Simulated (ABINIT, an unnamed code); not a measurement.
# How the form of the self-energy moves the gap of AlOCl (Pmmn)

Wanted: the gap of AlOCl (Pmmn) under several approximations, with cost.

Main program and level: ABINIT 10.8.3; PBEsol and many-body steps on it, plane waves.

### 1. The starting structure

Symmetry: Pmmn, No. 59, orthorhombic system. Conventional cell: a = 3.141 Å, b = 3.619 Å, c = 7.926 Å, α = 90.00°, β = 90.00°, γ = 90.00°. Nearest to Al lie 4 O at 1.86 to 1.98 Å and 2 Cl at 2.29 Å. Cl has 2 Al at 2.29 Å nearest. O has 4 Al at 1.86 to 1.98 Å nearest. Farther neighbours and most contacts between anions are not listed.

The cell and positions are those that the Materials Project relaxed with its own functionals (PBE, PBE+U or r2SCAN), kept fixed.

### 2. Empty states on the mesh, 4×4×2 mesh, 312 bands

This step: ABINIT 10.8.3; DFT, PBEsol, plane waves, norm-conserving pseudopotentials.

The sums over transitions need many empty states on a uniform mesh; this step solves for them.

Contents of run.abi:

```
acell 3*1.0 Angstrom
rprim 
  3.141440150000 0.000000000000 0.000000000000
  0.000000000000 3.619023340000 0.000000000000
  0.000000000000 0.000000000000 7.925986600000
ntypat 3
znucl 13 17 8
natom 6
typat 1 1 2 2 3 3
xred 
  0.500000000000 0.000000000000 0.896373420000
  0.000000000000 0.500000000000 0.103626580000
  0.000000000000 0.000000000000 0.685550880000
  0.500000000000 0.500000000000 0.314449120000
  0.500000000000 0.500000000000 0.951388750000
  0.000000000000 0.000000000000 0.048611250000
pp_dirpath "pseudos"
pseudos "Al.upf, Cl.upf, O.upf"
ecut 36
ngkpt 4 4 2
nshiftk 1
shiftk 0 0 0
kptopt 1
chksymbreak 0
iscf -2
irdden 1
istwfk *1
nband 312
nbdbuf 28
tolwfr 1e-09
nstep 60
prtvol 0
indata_prefix "in"
outdata_prefix "out"
tmpdata_prefix "tmp"
```

Started as:

```bash
OMP_NUM_THREADS=1 mpirun -n 4 abinit run.abi > log
```

Numbers of over 12 decimals in the logs are rounded to 6 here.

The program printed:

```text
.Version 10.8.3 of ABINIT. v10.8.2 released Aug 2026.

 Symmetries : space group Pm m n (# 59); Bravais oP (primitive ortho.)
[... echo of the input left out ...]
== DATASET  1 ==================================================================
-   mpi_nproc: 4, omp_nthreads: 1 (-1 if OMP is not activated)

--- !DatasetInfo
iteration_state: {dtset: 1, }
dimensions: {natom: 6, nkpt: 18, mband: 312, nsppol: 1, nspinor: 1, nspden: 1, mpw: 6344, }
cutoff_energies: {ecut:  36.0, pawecutdg:  -1.0, }
[...]
4.32675    4.32789    4.37668    4.38442    4.38453    4.41265    4.41634    4.42069
   4.42321    4.42596    4.43381    4.43505    4.43583    4.44235    4.46254    4.47510
 prteigrs : prtvol=0 or 1, do not print more k-points.

== END DATASET(S) ==============================================================
================================================================================

 -outvars: echo values of variables after computation  --------
            nband         312
             nkpt          18
          spgroup          59
 [... the other variables as echoed above ...]

 Calculation completed.
```

The job ended after 10 min (4 MPI ranks of Arm Neoverse V1, shared host; peak memory 0.93 GiB).

This step gave:

```
gap                                                           : 5.750 eV
k of the valence top                                          : 0.5, 0, 0
k of the conduction bottom                                    : 0, 0, 0
least direct gap                                              : 5.982 eV
k points computed                                             : 18
lowest point of the top converged band, above the valence top : 111.5275 eV
```

On this mesh the gap is 5.750 eV.

The density comes from a self-consistent run that is not shown.

### 3. Screening, 4×4×2 mesh, 125 bands, screening to 141.5 eV

The RPA dielectric matrix is built and inverted for each q.

This step: RPA screening on PBEsol, plane waves, norm-conserving pseudopotentials.

Changes to run.abi since step 2:

```diff
@@ -24,10 +24,11 @@
 chksymbreak 0
-iscf -2
-irdden 1
 istwfk *1
-nband 312
-nbdbuf 28
-tolwfr 1e-09
-nstep 60
-prtvol 0
+occopt 1
+irdwfk 1
+optdriver 3
+nband 125
+ecuteps 5.2
+inclvkb 2
+awtr 1
+symchi 1
 indata_prefix "in"
```

The program printed:

```text
.Version 10.8.3 of ABINIT. v10.8.2 released Aug 2026.

 Symmetries : space group Pm m n (# 59); Bravais oP (primitive ortho.)
[... echo of the input left out ...]
== DATASET  1 ==================================================================
-   mpi_nproc: 4, omp_nthreads: 1 (-1 if OMP is not activated)

--- !DatasetInfo
iteration_state: {dtset: 1, }
dimensions: {natom: 6, nkpt: 18, mband: 125, nsppol: 1, nspinor: 1, nspden: 1, mpw: 6344, }
cutoff_energies: {ecut:  36.0, pawecutdg:  -1.0, }
electrons: {nelect:   3.20000000E+01, charge:   0.00000000E+00, occopt:   1.00000000E+00, tsmear:   1.00000000E-02, }

 SCREENING: Calculation of the susceptibility and dielectric matrices

 Based on a program developped by R.W. Godby, V. Olevano, G. Onida, and L. Reining.
 Incorporated in ABINIT by V. Olevano, G.-M. Rignanese, and M. Torrent.
.Using double precision arithmetic ; gwpc =  8

[... cell and pseudopotentials left out ...]
--------------------------------------------------------------------------------

 ==== K-mesh for the wavefunctions ====
 Number of points in the irreducible wedge :    18
[... list of points left out ...]
 Together with  8 symmetry operations and time-reversal symmetry
 yields    32 points in the full Brillouin Zone.

 ==== Q-mesh for the screening function ====
 Number of points in the irreducible wedge :    18
[... list of points left out ...]
 Together with  8 symmetry operations and time-reversal symmetry
 yields    32 points in the full Brillouin Zone.

 setmesh: FFT mesh size selected  =    30x   30x   60
          total number of points  =        54000

 vcoul_init : cutoff-mode = AUXILIARY_FUNCTION
 q-points for optical limit:   1
     1)      0.000010    0.000020    0.000030

- screening: taking advantage of time-reversal symmetry
- Maximum band index for partially occupied states nbvw = 16
- Remaining bands to be divided among processors   nbcw = 109
- Number of bands treated by each node ~27

 Number of electrons calculated from density =   32.0000; Expected =   32.0000
 average of density, n =  0.052624
 r_s =    1.6554
 omega_plasma =   22.1282 [eV]

 calculating chi0 at frequencies [eV] :
  1    0.000000E+00    0.000000E+00
  2    0.000000E+00    2.212817E+01

--------------------------------------------------------------------------------
  q-point number  1        q = ( 0.000000, 0.000000, 0.000000) [r.l.u.]
--------------------------------------------------------------------------------
[... chi0 elements left out ...]
 For q-point:  0.000010 0.000020 0.000030
  dielectric constant =   2.8504
  dielectric constant without local fields =   3.3261

  Average fulfillment of the sum rule on Im[epsilon] for q-point    1 :     68.00  [%]
[... wings left out ...]
  q-point number  2        q = ( 0.250000, 0.000000, 0.000000) [r.l.u.]
--------------------------------------------------------------------------------
[... chi0 elements left out ...]
  Average fulfillment of the sum rule on Im[epsilon] for q-point    2 :     72.28  [%]

 [... 16 further q-points ...]
```

It took 4.1 min on 4 MPI ranks; peak memory 3.3 GiB.

This step gave:

| Quantity | Value |
| --- | --- |
| ε∞ with local fields, on this mesh, along the program's q direction | 2.850 |
| the same without local fields | 3.326 |
| plasma frequency | 22.13 eV |
| plane waves in the screening matrix | 339 |

Local fields lower ε∞ by 14 %. On a Γ-centred mesh this coarse the value itself is usually too large, while a short band sum pulls it down.

### 4. G0W0, Godby-Needs plasmon pole

The self-energy is evaluated for the states that the input lists, and the levels follow from it, in one-shot runs by the linearised quasiparticle equation.

This step: G0W0 on PBEsol, plane waves, norm-conserving pseudopotentials.

Changes to run.abi since step 3:

```diff
@@ -27,8 +27,17 @@
 irdwfk 1
-optdriver 3
+optdriver 4
 nband 125
+gwcalctyp 0
+ecutsigx 36
+symsigma 1
+nkptgw 2
+kptgw 
+  0.5000000000 0.0000000000 0.0000000000
+  0.0000000000 0.0000000000 0.0000000000
+bdgw 
+  15 18
+  15 18
 ecuteps 5.2
-inclvkb 2
-awtr 1
-symchi 1
+irdscr 1
+ppmodel 1
 indata_prefix "in"
```

The program printed:

```text
.Version 10.8.3 of ABINIT. v10.8.2 released Aug 2026.

 Symmetries : space group Pm m n (# 59); Bravais oP (primitive ortho.)
[... echo of the input left out ...]
== DATASET  1 ==================================================================
-   mpi_nproc: 4, omp_nthreads: 1 (-1 if OMP is not activated)

--- !DatasetInfo
iteration_state: {dtset: 1, }
dimensions: {natom: 6, nkpt: 18, mband: 125, nsppol: 1, nspinor: 1, nspden: 1, mpw: 6344, }
cutoff_energies: {ecut:  36.0, pawecutdg:  -1.0, }
electrons: {nelect:   3.20000000E+01, charge:   0.00000000E+00, occopt:   1.00000000E+00, tsmear:   1.00000000E-02, }

 SIGMA: Calculation of the GW corrections

 Based on a program developped by R.W. Godby, V. Olevano, G. Onida, and L. Reining.
 Incorporated in ABINIT by V. Olevano, G.-M. Rignanese, and M. Torrent.
.Using double precision arithmetic ; gwpc =  8

[... cell and pseudopotentials left out ...]
--------------------------------------------------------------------------------

 ==== K-mesh for the wavefunctions ====
 Number of points in the irreducible wedge :    18
[... list of points left out ...]
 Together with  8 symmetry operations and time-reversal symmetry
 yields    32 points in the full Brillouin Zone.

 ==== Q-mesh for screening function ====
 Number of points in the irreducible wedge :    18
[... list of points left out ...]
 Together with  8 symmetry operations and time-reversal symmetry
 yields    32 points in the full Brillouin Zone.

 vcoul_init : cutoff-mode = AUXILIARY_FUNCTION
 q-points for optical limit:   1
     1)      0.000010    0.000020    0.000030
 setmesh: FFT mesh size selected  =    36x   40x   81
          total number of points  =       116640

 Number of electrons calculated from density =   32.0000; Expected =   32.0000
 average of density, n =  0.052624
 r_s =    1.6554
 omega_plasma =   22.1282 [eV]

 === KS Band Gaps ===
  >>>> For spin  1
   Minimum direct gap =   5.9824 [eV], located at k-point      :   0.0000  0.0000  0.0000
   Fundamental gap    =   5.7498 [eV], Top of valence bands at :   0.5000  0.0000  0.0000
                                       Bottom of conduction at :   0.0000  0.0000  0.0000
 SIGMA fundamental parameters:
 PLASMON POLE MODEL  1
 number of plane-waves for SigmaX                 6247
 number of plane-waves for SigmaC and W            339
 number of plane-waves for wavefunctions          6247
 number of bands                                   125
 number of independent spin polarizations            1
 number of spinorial components                      1
 number of k-points in IBZ                          18
 number of q-points in IBZ                          18
 number of symmetry operations                       8
 number of k-points in BZ                           32
 number of q-points in BZ                           32
 number of frequencies for dSigma/dE                 9
 frequency step for dSigma/dE [eV]                0.25
 number of omega for Sigma on real axis              0
 max omega for Sigma on real axis  [eV]           0.00
 zcut for avoiding poles [eV]                     0.10

 EPSILON^-1 parameters (SCR file):
 dimension of the eps^-1 matrix on file            339
 dimension of the eps^-1 matrix used               339
 number of plane-waves for wavefunctions          6247
 number of bands                                   125
 number of q-points in IBZ                          18
 number of frequencies                               2
 number of real frequencies                          1
 number of imag frequencies                          1

 matrix elements of self-energy operator (all in [eV])

 Perturbative Calculation

--- !SelfEnergy_ee
iteration_state: {dtset: 1, }
kpoint     : [   0.500,    0.000,    0.000, ]
spin       : 1
KS_gap     :    6.924
QP_gap     :   10.145
Delta_QP_KS:    3.221
data: !SigmaeeData |
     Band     E0 <VxcDFT>   SigX SigC(E0)      Z dSigC/dE  Sig(E)    E-E0       E
       15   2.194 -14.573 -19.074   2.430   0.816  -0.226 -16.263  -1.690   0.503
       16   2.194 -14.573 -19.074   2.430   0.816  -0.226 -16.263  -1.690   0.503
       17   9.117 -11.582  -6.579  -3.190   0.844  -0.185 -10.051   1.531  10.648
       18   9.117 -11.582  -6.579  -3.190   0.844  -0.185 -10.051   1.531  10.648

--- !SelfEnergy_ee
iteration_state: {dtset: 1, }
kpoint     : [   0.000,    0.000,    0.000, ]
spin       : 1
KS_gap     :    5.982
QP_gap     :    8.678
Delta_QP_KS:    2.695
data: !SigmaeeData |
     Band     E0 <VxcDFT>   SigX SigC(E0)      Z dSigC/dE  Sig(E)    E-E0       E
       15   1.896 -15.169 -19.810   2.679   0.815  -0.228 -16.768  -1.598   0.297
       16   1.961 -15.735 -20.080   2.525   0.817  -0.224 -17.222  -1.487   0.474
       17   7.944 -11.467  -6.713  -3.329   0.848  -0.179 -10.259   1.208   9.151
       18   9.101 -10.147  -4.895  -3.545   0.854  -0.172  -8.690   1.457  10.558

== END DATASET(S) ==============================================================
================================================================================

 -outvars: echo values of variables after computation  --------
           etotal      0.0000000000E+00
            nband         125
             nkpt          18
          spgroup          59
 [... the other variables as echoed above ...]

 Calculation completed.
```

Wall time 32 s (4 MPI ranks); peak memory 2.9 GiB; 2.1 min of CPU time.

This step gave:

```
G0W0 gap on the points computed              : 8.648 eV
starting gap on the mesh                     : 5.750 eV
k of the valence top                         : 0.5, 0, 0
k of the conduction bottom                   : 0, 0, 0
Z at the valence top                         : 0.816
Z at the conduction bottom                   : 0.848
least direct G0W0 gap on the computed points : 8.677 eV
```

The gap on the mesh goes from 5.75 eV to 8.65 eV, a correction of +2.90 eV.

### 5. G0W0, von der Linden-Horsch plasmon pole

Changes to run.abi since step 4:

```diff
@@ -41,3 +41,3 @@
 irdscr 1
-ppmodel 1
+ppmodel 3
 indata_prefix "in"
```

The program printed:

```text
.Version 10.8.3 of ABINIT. v10.8.2 released Aug 2026.

 Symmetries : space group Pm m n (# 59); Bravais oP (primitive ortho.)
[... echo of the input left out ...]
== DATASET  1 ==================================================================
-   mpi_nproc: 4, omp_nthreads: 1 (-1 if OMP is not activated)

--- !DatasetInfo
iteration_state: {dtset: 1, }
dimensions: {natom: 6, nkpt: 18, mband: 125, nsppol: 1, nspinor: 1, nspden: 1, mpw: 6344, }
cutoff_energies: {ecut:  36.0, pawecutdg:  -1.0, }
electrons: {nelect:   3.20000000E+01, charge:   0.00000000E+00, occopt:   1.00000000E+00, tsmear:   1.00000000E-02, }

 SIGMA: Calculation of the GW corrections

 Based on a program developped by R.W. Godby, V. Olevano, G. Onida, and L. Reining.
 Incorporated in ABINIT by V. Olevano, G.-M. Rignanese, and M. Torrent.
.Using double precision arithmetic ; gwpc =  8

[... cell and pseudopotentials left out ...]
--------------------------------------------------------------------------------

 ==== K-mesh for the wavefunctions ====
 Number of points in the irreducible wedge :    18
[... list of points left out ...]
 Together with  8 symmetry operations and time-reversal symmetry
 yields    32 points in the full Brillouin Zone.

 ==== Q-mesh for screening function ====
 Number of points in the irreducible wedge :    18
[... list of points left out ...]
 Together with  8 symmetry operations and time-reversal symmetry
 yields    32 points in the full Brillouin Zone.

 vcoul_init : cutoff-mode = AUXILIARY_FUNCTION
 q-points for optical limit:   1
     1)      0.000010    0.000020    0.000030
 setmesh: FFT mesh size selected  =    36x   40x   81
          total number of points  =       116640

 Number of electrons calculated from density =   32.0000; Expected =   32.0000
[...]
number of omega for Sigma on real axis              0
 max omega for Sigma on real axis  [eV]           0.00
 zcut for avoiding poles [eV]                     0.10

 EPSILON^-1 parameters (SCR file):
 dimension of the eps^-1 matrix on file            339
 dimension of the eps^-1 matrix used               339
 number of plane-waves for wavefunctions          6247
 number of bands                                   125
 number of q-points in IBZ                          18
 number of frequencies                               2
 number of real frequencies                          1
 number of imag frequencies                          1

 matrix elements of self-energy operator (all in [eV])

 Perturbative Calculation

--- !SelfEnergy_ee
iteration_state: {dtset: 1, }
kpoint     : [   0.500,    0.000,    0.000, ]
spin       : 1
KS_gap     :    6.924
QP_gap     :   10.380
Delta_QP_KS:    3.456
data: !SigmaeeData |
     Band     E0 <VxcDFT>   SigX SigC(E0)      Z dSigC/dE  Sig(E)    E-E0       E
       15   2.194 -14.573 -19.074   2.124   0.867  -0.153 -16.634  -2.061   0.132
       16   2.194 -14.573 -19.074   2.124   0.867  -0.153 -16.634  -2.061   0.132
       17   9.117 -11.582  -6.579  -3.438   0.891  -0.122 -10.187   1.395  10.512
[...]
--- !SelfEnergy_ee
iteration_state: {dtset: 1, }
kpoint     : [   0.000,    0.000,    0.000, ]
spin       : 1
KS_gap     :    5.982
QP_gap     :    8.834
Delta_QP_KS:    2.851
data: !SigmaeeData |
     Band     E0 <VxcDFT>   SigX SigC(E0)      Z dSigC/dE  Sig(E)    E-E0       E
[...]
17   7.944 -11.467  -6.713  -3.578   0.892  -0.121 -10.418   1.048   8.992
       18   9.101 -10.147  -4.895  -3.864   0.898  -0.114  -8.901   1.246  10.347

== END DATASET(S) ==============================================================
================================================================================

 -outvars: echo values of variables after computation  --------
           etotal      0.0000000000E+00
            nband         125
             nkpt          18
          spgroup          59
 [... the other variables as echoed above ...]

 Calculation completed.
```

The job ended after 19 s (4 MPI ranks; peak memory 2.7 GiB).

Numbers from this step:

```yaml
g0w0_gap_on_the_points_computed: 8.834 eV
starting_gap_on_the_mesh: 5.750 eV
k_of_the_valence_top: 0, 0, 0
k_of_the_conduction_bottom: 0, 0, 0
z_at_the_valence_top: 0.866
z_at_the_conduction_bottom: 0.892
least_direct_g0w0_gap_on_the_computed_points: 8.834 eV
```

Against G0W0 in ABINIT (4×4×2 mesh, 125 bands, screening to 141.5 eV, Godby-Needs plasmon pole), the gap moves by +0.186 eV.

### 6. G0W0, Hybertsen-Louie plasmon pole

Changes to run.abi since step 5:

```diff
@@ -41,3 +41,3 @@
 irdscr 1
-ppmodel 3
+ppmodel 2
 indata_prefix "in"
```

The program printed:

```text
.Version 10.8.3 of ABINIT. v10.8.2 released Aug 2026.

 Symmetries : space group Pm m n (# 59); Bravais oP (primitive ortho.)
[... echo of the input left out ...]
== DATASET  1 ==================================================================
-   mpi_nproc: 4, omp_nthreads: 1 (-1 if OMP is not activated)

--- !DatasetInfo
iteration_state: {dtset: 1, }
dimensions: {natom: 6, nkpt: 18, mband: 125, nsppol: 1, nspinor: 1, nspden: 1, mpw: 6344, }
cutoff_energies: {ecut:  36.0, pawecutdg:  -1.0, }
[...]
Band     E0 <VxcDFT>   SigX SigC(E0)      Z dSigC/dE  Sig(E)    E-E0       E
[...]
17   7.944 -11.467  -6.713  -3.584   0.875  -0.143 -10.443   1.023   8.967
       18   9.101 -10.147  -4.895  -3.721   0.878  -0.139  -8.803   1.344  10.445

== END DATASET(S) ==============================================================
================================================================================

 -outvars: echo values of variables after computation  --------
           etotal      0.0000000000E+00
            nband         125
             nkpt          18
          spgroup          59
 [... the other variables as echoed above ...]

 Calculation completed.
```

Run time: 32 s. Hardware: 4 MPI ranks; peak memory 2.8 GiB.

This step gave:

```
G0W0 gap on the points computed              : 8.708 eV
starting gap on the mesh                     : 5.750 eV
k of the valence top                         : 0.5, 0, 0
k of the conduction bottom                   : 0, 0, 0
least direct G0W0 gap on the computed points : 8.711 eV
```

Against G0W0 in ABINIT (4×4×2 mesh, 125 bands, screening to 141.5 eV, Godby-Needs plasmon pole), the gap moves by +0.060 eV.

[end of part 1 of 2]

[Paths, hosts, dates, memory and timing lines, banners, echoed tables and standing remarks are left out of the program output.]

[Logs are printed without paths, hosts, clocks, repeated set-up lines and the standing remarks that a program may print on its own settings, such as how far it seeks lower states.]

[Runs of the session that timed out or met a known fault of the program may be left out.]

[Hosts, paths, dates, database ids (printed as entryN), source tags and the programs' standing remarks are cut or masked in the printed files.]

[G0W0 gaps are taken among the corrected bands and points alone; a level outside them can change the order at an edge.]

[Where the unnamed code stands beside ABINIT at settings called matched, ABINIT's density can come from a denser mesh and the files from another edition; pairs whose starting gaps differed by over 0.03 eV were left out, so agreement reads better than it is.]
